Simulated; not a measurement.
# S_O (0) in a 54-atom cell of MgO (Fm-3m), part 2 of 2

Aim: the structure, spin and electronic states of S_O in MgO (Fm-3m) with charge 0. The model is a cell of 54 host atoms with 1 O taken out and 1 S put in.

Plane-wave PAW DFT, r2SCAN; relaxation and single points of a defect supercell.

So far: Starting point; Relaxing the atoms, r2SCAN.

**3. Single point**

Level of this step: plane-wave PAW DFT, r2SCAN; single point of a neutral defect supercell on the structure relaxed with r2SCAN; PAW set soft_1.

Defect states can disperse in a cell of this size, so the energy is taken again at a 2×2×2 shifted mesh, on the relaxed structure. This run also reports how far each state near the gap is spread.

The sampling is now a 2×2×2 shifted mesh.

q0.point/input.yaml

```yaml
crystal:
  checkpoint: "../q0.relax.run"
  host: checkpoint
basis:
  ecutwfc: 500
  xc_grid: 2
hamiltonian:
  xc: r2scan
  pseudopotentials: { kind: paw, paw: { folder: soft_1 } }
kpoints:
  mp_grid: { grid: [2, 2, 2], shift: [0.5, 0.5, 0.5] }
scf:
  occupations: { method: fermi_dirac, width: 0.01 }
  max_iter: 80
output:
  forces: true
  eigenvalues: true
  charged_corrections:
    epsilon: 3.24
    static_epsilon: 10.37
    defect_position: [0.5, 0.5, 0.5]
  eigenstates: { localisation: true }
  populations: true
  band_densities: [{ bands: [v1, v1] }, { bands: [c1, c1] }]
  write_density: true
  write_potential: true
  volumetric_format: npy
  elf: true
checkpoint:
  read: "../q0.relax.run"
  write: "../q0.point.run"
  compress: false
  write_wavefunctions: false
  write_every: 100000
```

Launch:

```bash
> dft run input.yaml --threads 4 --pin off --max-ram 7536MiB --backend cpu --events-out ev --progress --plain --runs-dir out
```

Numbers of over 12 decimals in the logs are rounded to 6 here.

Log:

```text
[...]
Warning: at least one further symmetry operation maps every atom of the structure, as the run holds it, onto an atom to within 2.16e-5 (fractional), and is not used: no operation is sought that the atoms, as the run holds them, miss by more than 2.00e-5, [...]
crystal.checkpoint: the structure is that of <dir>, a `relax` run, at its step 5: its result, under r2scan at a charge of 0 e; 54 atoms read, 0 with a starting moment; crystal.structure_sha256 for this input is
[...]
Crystal: 54 atoms, lattice volume = 502.776 Å³
Basis set: ecut = 500 eV, 12675 PW (Γ), exchange–correlation on 144×144×144 points (8 copies of the dense FFT grid, shifted against one another)
Bands: 270, of which v1, the nominal top of the filled ones, is band 216 counted from 1 (215 counted from 0)
Symmetry: 1 space group operations
[...]
k-points: 4 of 8 (time reversal used)
[...]
Stability of the state it starts from, as read at its close in the unpolarized treatment: not read negative (Ritz values of 1 − χ₀K, real part plus size of imaginary part, from 1.0 to 1.4, by its mixing steps under no symmetry)
[...]
SCF iter   6: F=-67788.880177 eV  HF=-67788.880178 eV  |F-HF|=3.78e-8  |Δ(HF+E_count)|=   4.55e-7  Δρ=5.80e-6  dr2=8.46e-8  dr2_τ=1.37e-8  ethr=2.31e-11  ⟨swp⟩=11.0  Hψ=7897  notcnv=0
SCF 1 converged in 6 iterations: F = -67788.880177 eV  dr2 = 8.46e-8
[...]
SCF converged after 6 iterations
Free energy (F): -67788.880177 eV
[...]
Internal energy: -67788.880177 eV  (E = F + TS)
E sigma→0 (E₀):  -67788.880177 eV
Fermi energy:    11.313708 eV
[...]
--- Forces (eV/Å), atoms counted from 1 ---
  atom   1  Mg     0.00026445    -0.00021513    -0.00045543
  atom   2  O      0.00016098    -0.00003094    -0.00014765
  [... 25 atoms left out ...]
  atom  28  S      0.00026383     0.00031323     0.00008548
  atom  29  Mg    -0.00063062    -0.00177643     0.00218302
  [... 3 atoms left out ...]
  atom  33  Mg    -0.00125563     0.00261967    -0.00224338
  [... 1 atom left out ...]
  atom  35  Mg    -0.00271354     0.00129453     0.00163655
  [... 4 atoms left out ...]
  atom  40  O      0.00240282    -0.00230686    -0.00046341
  [... 3 atoms left out ...]
  atom  44  O      0.00226100    -0.00035524    -0.00239979
  atom  45  Mg     0.00281969    -0.00181764    -0.00238012
  atom  46  O     -0.00197205     0.00162307     0.00145871
  atom  47  Mg     0.00171607    -0.00282090     0.00134148
  [... 3 atoms left out ...]
  atom  51  Mg     0.00129201     0.00122046    -0.00315140
  [... 3 atoms left out ...]
  max |Σ_I F_I| component: 1.72e-2 eV/Å
--- Band table (eV) ---
[...]
[... further k-points left out ...]
--- Löwdin populations: 54 sites ---
  site symbol       q [e]
     0     Mg      8.4254
     1      O      7.4252
  [... 25 atoms left out ...]
    27      S      7.3702
    28     Mg      8.4449
  [... 3 atoms left out ...]
    32     Mg      8.4449
  [... 1 atom left out ...]
    34     Mg      8.4449
  [... 4 atoms left out ...]
    39      O      7.4273
  [... 3 atoms left out ...]
    43      O      7.4273
    44     Mg      8.4449
    45      O      7.4272
    46     Mg      8.4449
  [... 3 atoms left out ...]
    50     Mg      8.4449
  [... 3 atoms left out ...]
  spilling = 0.008587 (of n_electrons = 432.000000)
--- Band densities, each state counted as filled ---
  window                                       electrons  max residual (eV)  cut levels
  bands: [v1, v1]                               2.000000             1.5e-9           1
  bands: [c1, c1]                               2.000000             8.5e-5           0
```

It took 65 s on 4 threads of Arm Neoverse V1, shared host; peak memory 3.4 GiB.

The column dr2 measures how far the density is from self-consistency, as an energy; F and HF (Harris–Foulkes) agree once it is small.

Under r2SCAN at a 2×2×2 shifted mesh the largest force component on this structure is 0.01 eV/Å.

From eigenstates.tsv, first k-point; energies on the run's zero. The participation number counts the atoms that a state is spread over, of 54; bands count from 0.

```csv
spin,band,energy (eV),occupation,participation,largest share on,share
both,210,7.507,2.00,19.2,O2,0.10
both,211,7.681,2.00,25.6,O4,0.06
both,212,7.681,2.00,25.6,O20,0.06
both,213,8.168,2.00,5.3,S28,0.39
both,214,8.440,2.00,6.1,S28,0.35
both,215,8.440,2.00,6.1,S28,0.35
both,216,14.180,0.00,53.0,O6,0.02
both,217,16.009,0.00,52.9,O2,0.03
both,218,16.478,0.00,44.9,S28,0.06
both,219,16.538,0.00,38.3,S28,0.08
both,220,16.538,0.00,38.3,S28,0.08
```

Under r2SCAN at the first k-point of a 2×2×2 shifted mesh, the highest filled state is spread over 6 of 54 atoms, and the lowest empty one, 5.74 eV above it, is spread over 53 of 54 atoms.

Löwdin populations of the atoms near the centre, and their excess over far atoms of the same element, which can also hold differences between inequivalent host sites (the log counts sites from 0):

```csv
atom,distance from the centre (Å),electrons,excess
S28,0.00,7.370,-
Mg51,2.26,8.445,0.010
Mg47,2.26,8.445,0.010
Mg45,2.26,8.445,0.010
Mg35,2.27,8.445,0.010
Mg33,2.27,8.445,0.010
Mg29,2.27,8.445,0.010
O46,3.01,7.427,0.000
```

Smooth density of the highest filled band in the ac plane at fractional y = 0.500, through the centre, with atoms of O and S within 0.45 Å of it.

Ten steps, logarithmic in the rise over the least value, from '0' (0.00 Å⁻³) to '9' (0.20 Å⁻³), each cell a mean:
```
2443100000222100000000000
3577400000244310001110000
2589711000156520001331000
1368974200036510000233100
0014997310136630000013310
0002686300014541000002210
0001244212211221000000000
0000010135543100000000000
0000000357875310000000000
1220100368997531012201100
1354331257998653113543310
1357663136885576312676631
1135564113565898631355642
0012133201357999741021332
0000001100135788742000011
0000000000013566531000000
0000000000110234311221000
0011000000243101014663000
0023200000256510025896000
0013320000046520014798531
0001332000136620001359963
1000121000025641000027874
1000000000012331000013554
1111000000011111000001232
```
Columns run along a (8.9 Å), rows up along c (8.9 Å). Atoms in or near the plane, at fractional coordinates: O at (0.17, 0.17), O at (0.16, 0.50), O at (0.16, 0.84), O at (0.50, 0.16), S at (0.50, 0.50), O at (0.50, 0.84), O at (0.84, 0.16), O at (0.84, 0.50), O at (0.83, 0.83).

Smooth density of the lowest empty band in the ac plane at fractional y = 0.500, through the centre, with atoms of O and S within 0.45 Å of it.

Values in units of 1e-2 Å⁻³, 13 rows by 16 columns, each cell a mean:
```
0.1 0.1 0.2 0.4 0.6 0.4 0.1 0.2 0.1 0.3 0.3 0.2 0.2 0.2 0.3 0.3
0.2 0.9 3.3 0.8 0.3 0.4 0.2 2.4 2.3 0.2 0.3 0.1 1.5 2.9 0.5 0.3
0.4 0.3 1.5 1.2 0.1 0.2 0.2 0.6 2.1 0.5 0.3 0.4 0.5 3.0 1.6 0.2
0.5 0.5 0.3 0.1 0.0 0.1 0.1 0.1 0.1 0.1 0.3 0.5 0.4 0.2 0.2 0.2
0.3 0.3 0.3 0.2 0.1 0.0 0.1 0.1 0.1 0.1 0.2 0.3 0.3 0.3 0.3 0.3
0.1 0.6 1.3 0.2 0.1 0.0 0.3 0.5 0.3 0.1 0.1 0.1 0.6 1.2 0.2 0.2
0.1 0.5 3.4 1.7 0.1 0.0 0.1 0.4 0.4 0.3 0.0 0.0 0.5 3.3 1.9 0.1
0.3 0.2 0.3 0.5 0.1 0.1 0.1 0.1 0.3 0.4 0.1 0.1 0.1 0.3 0.5 0.1
0.3 0.3 0.3 0.4 0.4 0.3 0.2 0.1 0.0 0.1 0.0 0.1 0.2 0.3 0.4 0.4
0.3 0.2 0.5 0.3 0.5 0.4 0.1 0.3 0.1 0.1 0.1 0.1 0.2 0.2 0.4 0.6
0.3 0.6 4.0 2.1 0.2 0.4 0.2 2.3 2.4 0.2 0.3 0.2 0.7 3.0 1.0 0.3
0.3 0.2 0.9 1.6 0.2 0.3 0.2 0.6 2.0 0.5 0.3 0.5 0.3 1.5 1.5 0.1
0.2 0.3 0.3 0.2 0.2 0.3 0.3 0.2 0.1 0.1 0.3 0.5 0.5 0.3 0.1 0.1
```
Columns run along a (8.9 Å), rows up along c (8.9 Å). Atoms in or near the plane, at fractional coordinates: O at (0.17, 0.17), O at (0.16, 0.50), O at (0.16, 0.84), O at (0.50, 0.16), S at (0.50, 0.50), O at (0.50, 0.84), O at (0.84, 0.16), O at (0.84, 0.50), O at (0.83, 0.83).

Valence density in the ac plane at fractional y = 0.500, through the centre, with atoms of O and S within 0.45 Å of it. It is the smooth field of the valence electrons, not physical close to the nuclei.

Ten even steps from '0' (0.1 e/Å³) to '9' (7.3 e/Å³), each cell a mean:
```
0000000000000000000000000
0011100000111000000110000
0025510000146300001353100
0027941000159720000398300
0003751000026730000157410
0000221000001210000012210
0000000000000000000000000
0000000000000000000000000
0000000000000000000000000
0011000000111000000110000
0025410000111100000254100
0027941000110010000289400
0014851000010010000147510
0001221000001111000012210
0000000000000000000000000
0000000000000000000000000
0000000000000000000000000
0011100000011000000110000
0025410000144200000253100
0027951000159620000388300
0003762000027730000158510
0000221000002320000013310
0000000000000000000000000
0000000000000000000000000
```
Columns run along a (8.9 Å), rows up along c (8.9 Å). Atoms in or near the plane, at fractional coordinates: O at (0.17, 0.17), O at (0.16, 0.50), O at (0.16, 0.84), O at (0.50, 0.16), S at (0.50, 0.50), O at (0.50, 0.84), O at (0.84, 0.16), O at (0.84, 0.50), O at (0.83, 0.83).

From the caveats of place-levels on the r2SCAN run of this state at a 2×2×2 shifted mesh, each cut to its opening words:

- charge 0: its alignment with the host at atomic sites is doubtful: the cell is too small to show whether the defect's potential has decayed: take a larger one

**4. Results**

| Quantity | Value |
| --- | --- |
| charge | 0 |
| total moment | none, the run has no spin polarisation |
| energy gained in the first finished relaxation of this state as set up | 2.69 eV, from the randomly displaced start |
| largest displacement from the ideal sites | 0.16 Å |
| neighbours of S28 | Mg 2.26, Mg 2.26, Mg 2.26, Mg 2.26, Mg 2.26, Mg 2.26 Å |
| move of S28 off its site | 0.00 Å |
| highest filled state at the first k-point | spread over 6 of 54 atoms |
| lowest empty state at the first k-point | 5.74 eV above it, spread over 53 of 54 atoms |

In words: At charge 0 the cell relaxes by 2.69 eV from its start (a figure that depends in part on that start) in its first finished relaxation; after the last one (r2SCAN) atoms stand up to 0.16 Å from the ideal sites; at the first k-point the highest filled state is spread over 6 of 54 atoms and the lowest empty one lies 5.74 eV above it. place-levels (r2SCAN) holds charge 0 at 0 μB, and puts (+1/0) at 0.15 eV and (0/−1) at 5.72 eV (with band filling) above the valence top, with a gap of 5.68 eV. The energy fell by 2.690 eV from the randomly displaced start; against the sites as typed, Mg51 ends farthest off, by 0.16 Å, once the mean shift is taken out. Limits: the images are only 8.9 Å apart; r2SCAN makes the gap too small and tends to spread out bound carriers.

[Logs are printed without paths, hosts, clocks, repeated set-up lines and the standing remarks that a program may print on its own settings, such as how far it seeks lower states.]

[Hosts, paths, dates, database ids (printed as entryN), source tags and the programs' standing remarks are cut or masked in the printed files.]

[A defect's name tells the site on which it was built; relaxed atoms can leave that site.]

[For some hosts the program warned that the k-mesh of the response run may be too coarse for force constants and the static dielectric constant; such warnings are not shown here.]
